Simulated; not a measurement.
# Charge state +1 of V_Mg-V_H in MgH2 (P4_2/mnm), part 2 of 3

How does the lattice of MgH2 (P4_2/mnm) respond to V_Mg-V_H at charge +1, and which states lie at the filling edge? The model is a cell of 72 host atoms with 1 Mg and 1 H taken out.

Plane-wave PAW DFT, PBEsol; relaxation and single points of a defect supercell at fixed charge in a uniform background.

So far. Step 2 (Relaxing the atoms, PBEsol): After 60 cycles the residual stands at 1.6, against 1.2 at cycle 31 and a least value of 0.17. The cap of 60 cycles in the input ended the loop.

## (3) Relaxation

Level of this step: plane-wave PAW DFT, PBEsol; relaxation of all atoms of a defect supercell at fixed charge in a uniform background.

Each atom starts 0.05 Å or so off its site in a random direction: a symmetric start keeps its symmetry, and would miss off-centre moves and Jahn–Teller distortions. Forces are taken at one point at (¼, ¼, ¼). The cell holds 1 electron fewer than the neutral one, with a uniform background that keeps it neutral on the whole.

Run again with a Fermi–Dirac width of 0.01 eV in place of fixed occupations.

qp1.relax_smeared/input.yaml

```yaml
crystal:
  lattice:
    - [4.47718515, 0.0, 0.0]
    - [0.0, 4.47718515, 0.0]
    - [0.0, 0.0, 3.0077407]
  atoms:
    - { symbol: Mg, position: [0.5, 0.5, 0.5] }
    - { symbol: Mg, position: [0.0, 0.0, 0.0] }
    - { symbol: H, position: [0.69554375, 0.69554375, 0.0] }
    - { symbol: H, position: [0.80445625, 0.19554375, 0.5] }
    - { symbol: H, position: [0.30445625, 0.30445625, 0.0] }
    - { symbol: H, position: [0.19554375, 0.80445625, 0.5] }
  supercell: [2, 2, 3]
  defects: [{ vacancy: 67 }, { vacancy: 70 }]
total_charge: 1
basis:
  ecutwfc: 420
  xc_grid: 2
hamiltonian:
  xc: pbesol
kpoints:
  mp_grid: { grid: [1, 1, 1], shift: [0.25, 0.25, 0.25] }
scf:
  occupations: { method: fermi_dirac, width: 0.01 }
  max_iter: 60
output:
  forces: true
  charged_corrections:
    epsilon: [4.16, 4.16, 4.21]
    static_epsilon: [11.89, 11.89, 8.5]
    defect_position: [0.576114, 0.576114, 0.666667]
relax:
  f_tol: 0.02
  max_steps: 80
  random_displacement: { amplitude: 0.05, seed: 6939 }
checkpoint:
  write: "../qp1.relax_smeared.run"
  compress: false
  write_wavefunctions: true
  write_every: 100000
```

Started as:

```sh
$ dft run input.yaml --threads 4 --pin off --max-ram 7536MiB --backend cpu --events-out ev --progress --plain --runs-dir out
```

Numbers of over 12 decimals in the logs are rounded to 6 here.

What it wrote:

```text
[...]
Crystal: 70 atoms, lattice volume = 723.489 Å³
Basis set: ecut = 420 eV, 14111 PW (Γ), exchange–correlation on 120×120×128 points (8 copies of the dense FFT grid, shifted against one another)
Bands: 208, of which v1, the nominal top of the filled ones, is band 138 counted from 1 (137 counted from 0)
Symmetry: 1 space group operations
k-points: 1
[...]
SCF iter   1: F=—  HF=-44723.073845 eV  |F-HF|=—  |Δ(HF+E_count)|=         —  Δρ=1.95e-2  dr2=6.89e0  ethr=1.77e-3  ⟨swp⟩=6.0  Hψ=859  notcnv=0  defer=35
[...]
SCF iter  18: F=-44721.872743 eV  HF=-44721.872744 eV  |F-HF|=1.53e-6  |Δ(HF+E_count)|=   2.67e-8  Δρ=1.14e-5  dr2=1.89e-6  ethr=3.62e-9  ⟨swp⟩=2.0  Hψ=351  notcnv=0
SCF 1 converged in 18 iterations: F = -44721.872743 eV  dr2 = 1.89e-6
[...]
relax step   1: F+E_penalty+E_count = -44721.87274266 eV  Δ(F+E_penalty+E_count) = +0.000e0 eV  max|allowed force component| = 1.299e0 eV/Å  Δτ_max = 0.0000 Å  (18 SCF iters, dr2 threshold 1.00e-5 eV, accepted)
[... the SCF cycles and remarks between the steps are left out from here to the last step ...]
relax step   2: F+E_penalty+E_count = -44722.54464512 eV  Δ(F+E_penalty+E_count) = -6.719e-1 eV  max|allowed force component| = 4.720e-1 eV/Å  Δτ_max = 0.1948 Å  (14 SCF iters, dr2 threshold 1.00e-4 eV, accepted)
relax step   3: F+E_penalty+E_count = -44722.68678846 eV  Δ(F+E_penalty+E_count) = -1.421e-1 eV  max|allowed force component| = 1.967e-1 eV/Å  Δτ_max = 0.2000 Å  (15 SCF iters, dr2 threshold 1.39e-5 eV, accepted)
relax step   4: F+E_penalty+E_count = -44722.77349705 eV  Δ(F+E_penalty+E_count) = -8.671e-2 eV  max|allowed force component| = 2.647e-1 eV/Å  Δτ_max = 0.1951 Å  (11 SCF iters, dr2 threshold 5.11e-6 eV, accepted)
relax step   5: F+E_penalty+E_count = -44722.89792510 eV  Δ(F+E_penalty+E_count) = -1.244e-1 eV  max|allowed force component| = 3.746e-1 eV/Å  Δτ_max = 0.1954 Å  (8 SCF iters, dr2 threshold 1.22e-5 eV, accepted)
relax step   6: F+E_penalty+E_count = -44723.07789268 eV  Δ(F+E_penalty+E_count) = -1.800e-1 eV  max|allowed force component| = 6.048e-1 eV/Å  Δτ_max = 0.1950 Å  (7 SCF iters, dr2 threshold 1.00e-4 eV, accepted)
relax step   7: F+E_penalty+E_count = -44723.43387712 eV  Δ(F+E_penalty+E_count) = -3.560e-1 eV  max|allowed force component| = 1.101e0 eV/Å  Δτ_max = 0.1948 Å  (6 SCF iters, dr2 threshold 1.00e-4 eV, accepted)
relax step   8: F+E_penalty+E_count = -44723.99956878 eV  Δ(F+E_penalty+E_count) = -5.657e-1 eV  max|allowed force component| = 1.584e0 eV/Å  Δτ_max = 0.1945 Å  (5 SCF iters, dr2 threshold 1.00e-4 eV, accepted)
relax step   9: F+E_penalty+E_count = -44724.68344903 eV  Δ(F+E_penalty+E_count) = -6.839e-1 eV  max|allowed force component| = 1.622e0 eV/Å  Δτ_max = 0.1947 Å  (4 SCF iters, dr2 threshold 1.00e-4 eV, accepted)
relax step  10: F+E_penalty+E_count = -44725.34762457 eV  Δ(F+E_penalty+E_count) = -6.642e-1 eV  max|allowed force component| = 1.498e0 eV/Å  Δτ_max = 0.1947 Å  (4 SCF iters, dr2 threshold 1.00e-4 eV, accepted)
relax step  11: F+E_penalty+E_count = -44725.94274109 eV  Δ(F+E_penalty+E_count) = -5.951e-1 eV  max|allowed force component| = 4.898e-1 eV/Å  Δτ_max = 0.1992 Å  (4 SCF iters, dr2 threshold 1.00e-4 eV, accepted)
relax step  12: F+E_penalty+E_count = -44726.16281236 eV  Δ(F+E_penalty+E_count) = -2.201e-1 eV  max|allowed force component| = 3.341e-1 eV/Å  Δτ_max = 0.1943 Å  (5 SCF iters, dr2 threshold 2.57e-5 eV, accepted)
relax step  13: F+E_penalty+E_count = -44726.35441010 eV  Δ(F+E_penalty+E_count) = -1.916e-1 eV  max|allowed force component| = 2.823e-1 eV/Å  Δτ_max = 0.1993 Å  (5 SCF iters, dr2 threshold 1.19e-5 eV, accepted)
relax step  14: F+E_penalty+E_count = -44726.44351167 eV  Δ(F+E_penalty+E_count) = -8.910e-2 eV  max|allowed force component| = 3.412e-1 eV/Å  Δτ_max = 0.1950 Å  (5 SCF iters, dr2 threshold 3.71e-5 eV, accepted)
relax step  15: F+E_penalty+E_count = -44726.47910206 eV  Δ(F+E_penalty+E_count) = -3.559e-2 eV  max|allowed force component| = 2.126e-1 eV/Å  Δτ_max = 0.2000 Å  (5 SCF iters, dr2 threshold 8.31e-5 eV, accepted)
relax step  16: F+E_penalty+E_count = -44726.49543261 eV  Δ(F+E_penalty+E_count) = -1.633e-2 eV  max|allowed force component| = 1.303e-1 eV/Å  Δτ_max = 0.1124 Å  (5 SCF iters, dr2 threshold 1.75e-5 eV, accepted)
relax step  17: F+E_penalty+E_count = -44726.43156158 eV  Δ(F+E_penalty+E_count) = +6.387e-2 eV  max|allowed force component| = 5.463e-1 eV/Å  Δτ_max = 0.1590 Å  (5 SCF iters, dr2 threshold 6.39e-6 eV, rejected (line search))
relax step  18: F+E_penalty+E_count = -44726.50278815 eV  Δ(F+E_penalty+E_count) = -7.356e-3 eV  max|allowed force component| = 2.504e-2 eV/Å  Δτ_max = 0.0772 Å  (6 SCF iters, accepted)
relax step  19: F+E_penalty+E_count = -44726.50191382 eV  Δ(F+E_penalty+E_count) = +8.743e-4 eV  max|allowed force component| = 5.480e-2 eV/Å  Δτ_max = 0.1000 Å  (6 SCF iters, rejected (line search))
relax step  20: F+E_penalty+E_count = -44726.50405197 eV  Δ(F+E_penalty+E_count) = -1.264e-3 eV  max|allowed force component| = 3.748e-2 eV/Å  Δτ_max = 0.0500 Å  (6 SCF iters, accepted)
relax step  21: F+E_penalty+E_count = -44726.50543917 eV  Δ(F+E_penalty+E_count) = -1.387e-3 eV  max|allowed force component| = 1.839e-2 eV/Å  Δτ_max = 0.0500 Å  (5 SCF iters, accepted)
relax step  22: F+E_penalty+E_count = -44726.50594770 eV  Δ(F+E_penalty+E_count) = -5.085e-4 eV  max|allowed force component| = 5.302e-2 eV/Å  Δτ_max = 0.0439 Å  (5 SCF iters, accepted)
relax step  23: F+E_penalty+E_count = -44726.50620018 eV  Δ(F+E_penalty+E_count) = -2.525e-4 eV  max|allowed force component| = 2.723e-2 eV/Å  Δτ_max = 0.0192 Å  (4 SCF iters, dr2 threshold 6.77e-7 eV, accepted)
relax step  24: F+E_penalty+E_count = -44726.50643903 eV  Δ(F+E_penalty+E_count) = -2.389e-4 eV  max|allowed force component| = 2.309e-2 eV/Å  Δτ_max = 0.0297 Å  (5 SCF iters, accepted)
relax step  25: F+E_penalty+E_count = -44726.50672474 eV  Δ(F+E_penalty+E_count) = -2.857e-4 eV  max|allowed force component| = 4.835e-2 eV/Å  Δτ_max = 0.0628 Å  (5 SCF iters, accepted)
relax step  26: F+E_penalty+E_count = -44726.50694357 eV  Δ(F+E_penalty+E_count) = -2.188e-4 eV  max|allowed force component| = 1.262e-1 eV/Å  Δτ_max = 0.0947 Å  (5 SCF iters, dr2 threshold 1.68e-6 eV, accepted)
relax step  27: F+E_penalty+E_count = -44726.50738445 eV  Δ(F+E_penalty+E_count) = -4.409e-4 eV  max|allowed force component| = 5.493e-2 eV/Å  Δτ_max = 0.0146 Å  (3 SCF iters, dr2 threshold 1.59e-5 eV, accepted)
[...]
relax step  35: F+E_penalty+E_count = -44726.50941151 eV  Δ(F+E_penalty+E_count) = -1.150e-4 eV  max|allowed force component| = 5.006e-2 eV/Å  Δτ_max = 0.0903 Å  (5 SCF iters, accepted)
relax step  36: F+E_penalty+E_count = -44726.50980920 eV  Δ(F+E_penalty+E_count) = -3.977e-4 eV  max|allowed force component| = 5.384e-2 eV/Å  Δτ_max = 0.0216 Å  (5 SCF iters, accepted)
relax step  37: F+E_penalty+E_count = -44726.50997699 eV  Δ(F+E_penalty+E_count) = -1.678e-4 eV  max|allowed force component| = 5.809e-2 eV/Å  Δτ_max = 0.0437 Å  (4 SCF iters, dr2 threshold 2.90e-6 eV, accepted)
relax step  38: F+E_penalty+E_count = -44726.51012608 eV  Δ(F+E_penalty+E_count) = -1.491e-4 eV  max|allowed force component| = 5.121e-2 eV/Å  Δτ_max = 0.0388 Å  (4 SCF iters, dr2 threshold 3.37e-6 eV, accepted)
relax step  39: F+E_penalty+E_count = -44726.51026455 eV  Δ(F+E_penalty+E_count) = -1.385e-4 eV  max|allowed force component| = 4.751e-2 eV/Å  Δτ_max = 0.0488 Å  (4 SCF iters, dr2 threshold 2.04e-6 eV, accepted)
relax step  40: F+E_penalty+E_count = -44726.51042741 eV  Δ(F+E_penalty+E_count) = -1.629e-4 eV  max|allowed force component| = 3.268e-2 eV/Å  Δτ_max = 0.0364 Å  (4 SCF iters, dr2 threshold 1.75e-6 eV, accepted)
relax step  41: F+E_penalty+E_count = -44726.51058089 eV  Δ(F+E_penalty+E_count) = -1.535e-4 eV  max|allowed force component| = 4.718e-2 eV/Å  Δτ_max = 0.0497 Å  (5 SCF iters, dr2 threshold 5.05e-7 eV, accepted)
relax step  42: F+E_penalty+E_count = -44726.51071966 eV  Δ(F+E_penalty+E_count) = -1.388e-4 eV  max|allowed force component| = 9.563e-2 eV/Å  Δτ_max = 0.0579 Å  (5 SCF iters, dr2 threshold 1.05e-6 eV, accepted)
relax step  43: F+E_penalty+E_count = -44726.51105937 eV  Δ(F+E_penalty+E_count) = -3.397e-4 eV  max|allowed force component| = 7.966e-2 eV/Å  Δτ_max = 0.0261 Å  (3 SCF iters, dr2 threshold 9.15e-6 eV, accepted)
relax step  44: F+E_penalty+E_count = -44726.51135723 eV  Δ(F+E_penalty+E_count) = -2.979e-4 eV  max|allowed force component| = 3.128e-2 eV/Å  Δτ_max = 0.0309 Å  (4 SCF iters, dr2 threshold 4.40e-6 eV, accepted)
relax step  45: F+E_penalty+E_count = -44726.51161651 eV  Δ(F+E_penalty+E_count) = -2.593e-4 eV  max|allowed force component| = 4.567e-2 eV/Å  Δτ_max = 0.0849 Å  (6 SCF iters, accepted)
relax step  46: F+E_penalty+E_count = -44726.50476855 eV  Δ(F+E_penalty+E_count) = +6.848e-3 eV  max|allowed force component| = 4.188e-1 eV/Å  Δτ_max = 0.1966 Å  (6 SCF iters, rejected (line search))
relax step  47: F+E_penalty+E_count = -44726.50222340 eV  Δ(F+E_penalty+E_count) = +9.393e-3 eV  max|allowed force component| = 9.513e-2 eV/Å  Δτ_max = 0.0983 Å  (6 SCF iters, rejected (line search))
relax step  48: F+E_penalty+E_count = -44726.51273361 eV  Δ(F+E_penalty+E_count) = -1.117e-3 eV  max|allowed force component| = 1.780e-2 eV/Å  Δτ_max = 0.0492 Å  (6 SCF iters, accepted)
relax step  49: F+E_penalty+E_count = -44726.51252628 eV  Δ(F+E_penalty+E_count) = +2.073e-4 eV  max|allowed force component| = 1.929e-1 eV/Å  Δτ_max = 0.0976 Å  (6 SCF iters, rejected (line search))
relax step  50: F+E_penalty+E_count = -44726.51357952 eV  Δ(F+E_penalty+E_count) = -8.459e-4 eV  max|allowed force component| = 3.803e-2 eV/Å  Δτ_max = 0.0475 Å  (5 SCF iters, accepted)
relax step  51: F+E_penalty+E_count = -44726.51388176 eV  Δ(F+E_penalty+E_count) = -3.022e-4 eV  max|allowed force component| = 8.412e-2 eV/Å  Δτ_max = 0.0495 Å  (5 SCF iters, accepted)
relax step  52: F+E_penalty+E_count = -44726.51415350 eV  Δ(F+E_penalty+E_count) = -2.717e-4 eV  max|allowed force component| = 5.169e-2 eV/Å  Δτ_max = 0.0161 Å  (3 SCF iters, dr2 threshold 7.08e-6 eV, accepted)
relax step  53: F+E_penalty+E_count = -44726.50500172 eV  Δ(F+E_penalty+E_count) = +9.152e-3 eV  max|allowed force component| = 5.731e-2 eV/Å  Δτ_max = 0.0954 Å  (5 SCF iters, dr2 threshold 1.01e-6 eV, rejected (line search))
SCF iter   1: F=—  HF=-44726.520904 eV  |F-HF|=—  |Δ(HF+E_count)|=         —  Δρ=2.72e-3  dr2=3.47e-2  ethr=1.32e-4  ⟨swp⟩=6.0  Hψ=597  notcnv=0  defer=51
[...]
SCF iter   6: F=-44726.514532 eV  HF=-44726.514532 eV  |F-HF|=3.89e-8  |Δ(HF+E_count)|=   3.65e-7  Δρ=1.43e-6  dr2=2.36e-8  ethr=3.62e-11  ⟨swp⟩=4.0  Hψ=533  notcnv=0
SCF 54 converged in 6 iterations: F = -44726.514532 eV  dr2 = 2.36e-8
relax step  54: F+E_penalty+E_count = -44726.51453184 eV  Δ(F+E_penalty+E_count) = -3.783e-4 eV  max|allowed force component| = 9.647e-3 eV/Å  Δτ_max = 0.0440 Å  (6 SCF iters, accepted)
NSCF: frozen V_eff on 1 k-points
the band table was solved once a step of the walk had ended and its energy, with any forces and stress, was formed, with the checks that follow a solve (918 applications of the Hamiltonian). They found nothing against the state; [...]
SCF converged after 6 iterations
Free energy (F): -44726.514532 eV
[...]
Internal energy: -44726.514532 eV  (E = F + TS)
E sigma→0 (E₀):  -44726.514532 eV
Fermi energy:    3.484525 eV
[...]
--- Forces (eV/Å), atoms counted from 1 ---
  atom   1  Mg    -0.00304928    -0.00083483    -0.00000942
  atom   2  Mg    -0.00166091    -0.00020765     0.00134390
  [... 12 atoms left out ...]
  atom  15  H     -0.00462237    -0.00680379    -0.00524531
  [... 12 atoms left out ...]
  atom  28  H     -0.00245503     0.00240434    -0.00133806
  [... 5 atoms left out ...]
  atom  34  H      0.00668353     0.00964887     0.00673116
  [... 13 atoms left out ...]
  atom  48  H     -0.00080815    -0.00006448     0.00071695
  [... 5 atoms left out ...]
  atom  54  H      0.00111133    -0.00144351     0.00003646
  [... 4 atoms left out ...]
  atom  59  H     -0.00232625    -0.00001497    -0.00002514
  [... 1 atom left out ...]
  atom  61  Mg    -0.00107587     0.00098031    -0.00112321
  atom  62  Mg     0.00086654    -0.00179094    -0.00000420
  [... 2 atoms left out ...]
  atom  65  H      0.00012836    -0.00022929     0.00012719
  [... 1 atom left out ...]
  atom  67  Mg    -0.00132717     0.00216265     0.00094429
  [... 3 atoms left out ...]
  max |Σ_I F_I| component: 1.59e-4 eV/Å
--- Charged-cell corrections in eV (Makov–Payne, q = +1.000 e, ε = [11.890, 11.890, 8.500]) ---
  F (periodic)     = -44726.514532  (uncorrected; the corrections below are reported, never added to it)
  E_corr1          = +0.211756  (monopole, q²α_M/2ε̄L, of the cell on which ε is isotropic)
  F Makov-Payne    = -44726.302776  (F + E_corr1; no measured alignment; for a localised charge, not one spread in a band: unchecked)
  no potential alignment in this run, which stands beside a crystal: run the host's input off dft write-host-input, and read the two finished runs by dft place-levels (neither reads a slab, a wire or a sheet, whose cell leaves a vacuum)
--- Band table (eV) ---
[...]
--- Relaxed structure (54 steps of the walk, 47 accepted, 0 SCFs on fresh bases) ---
  F+E_penalty+E_count = -44726.51453184 eV   max|allowed force component| = 9.647e-3 eV/Å
  atoms:
    - { symbol: Mg, position: [0.253626, 0.249877, 0.164516] }
    - { symbol: Mg, position: [-0.008783, 0.002697, 0.001441] }
    [... 12 atoms left out ...]
    - { symbol: H, position: [0.418590, 0.597732, 0.763342] }
    [... 12 atoms left out ...]
    - { symbol: H, position: [0.396506, 0.599049, 0.504892] }
    [... 5 atoms left out ...]
    - { symbol: H, position: [0.448379, 0.655430, 0.820745] }
    [... 13 atoms left out ...]
    - { symbol: H, position: [0.596207, 0.390471, 0.502034] }
    [... 5 atoms left out ...]
    - { symbol: H, position: [0.591190, 0.396068, 0.837141] }
    [... 4 atoms left out ...]
    - { symbol: H, position: [0.647109, 0.647904, -0.007624] }
    [... 1 atom left out ...]
    - { symbol: Mg, position: [0.757262, 0.754276, 0.482819] }
    - { symbol: Mg, position: [0.497627, 0.495490, 0.354983] }
    [... 2 atoms left out ...]
    - { symbol: H, position: [0.653263, 0.646666, 0.332861] }
    [... 1 atom left out ...]
    - { symbol: Mg, position: [0.762494, 0.755718, 0.844805] }
    [... 3 atoms left out ...]
```

Run time: 4 min. Hardware: 4 threads of Arm Neoverse V1, shared host; peak memory 1.1 GiB.

The steps of the relaxation (22 of 54):

```csv
step,energy less that of the first step (eV),largest force component (eV/Å)
1,0.0000,1.2995
4,-0.9008,0.2647
6,-1.2052,0.6048
9,-2.8107,1.6223
11,-4.0700,0.4898
14,-4.5708,0.3412
16,-4.6227,0.1303
19,-4.6292,0.0548
21,-4.6327,0.0184
24,-4.6337,0.0231
26,-4.6342,0.1262
29,-4.6352,0.0137
31,-4.6356,0.0533
34,-4.6366,0.0308
36,-4.6371,0.0538
39,-4.6375,0.0475
41,-4.6378,0.0472
44,-4.6386,0.0313
46,-4.6320,0.4188
49,-4.6398,0.1929
51,-4.6411,0.0841
54,-4.6418,0.0096
```

Relaxation steps 17, 19, 30, 46, 47, 49, 53 were tried and not accepted.

The atoms that moved most (Å, from the sites as typed, ahead of the random displacement, the mean shift of all atoms taken out):

```csv
atom,dx,dy,dz,length
H15,0.632,2.243,0.879,2.490
H34,0.411,0.521,-0.107,0.672
Mg56,0.165,-0.237,0.114,0.311
Mg31,-0.217,0.151,-0.044,0.269
Mg7,-0.086,-0.115,-0.151,0.209
Mg62,-0.024,-0.036,0.202,0.206
Mg13,-0.090,-0.140,0.107,0.198
H36,-0.177,0.056,-0.034,0.188
```

The largest force component ends at 0.0096 eV/Å, within the tolerance of 0.02 eV/Å. The energy fell by 4.64 eV, counted from the randomly displaced start.

The atoms nearest to the centre after the run:

```csv
atom,distance (Å)
H15,1.670
H34,1.935
H28,2.182
H54,2.232
H48,2.237
Mg61,2.816
Mg67,2.821
Mg62,2.987
```

Among the atoms that came to bonding distance: H34–H15 0.78 Å (from 2.74).

[end of part 2 of 3]

[Logs are printed without paths, hosts, clocks, repeated set-up lines and the standing remarks that a program may print on its own settings, such as how far it seeks lower states.]

[Hosts, paths, dates, database ids (printed as entryN), source tags and the programs' standing remarks are cut or masked in the printed files.]

[A defect's name tells the site on which it was built; relaxed atoms can leave that site.]

[For some hosts the program warned that the k-mesh of the response run may be too coarse for force constants and the static dielectric constant; such warnings are not shown here.]
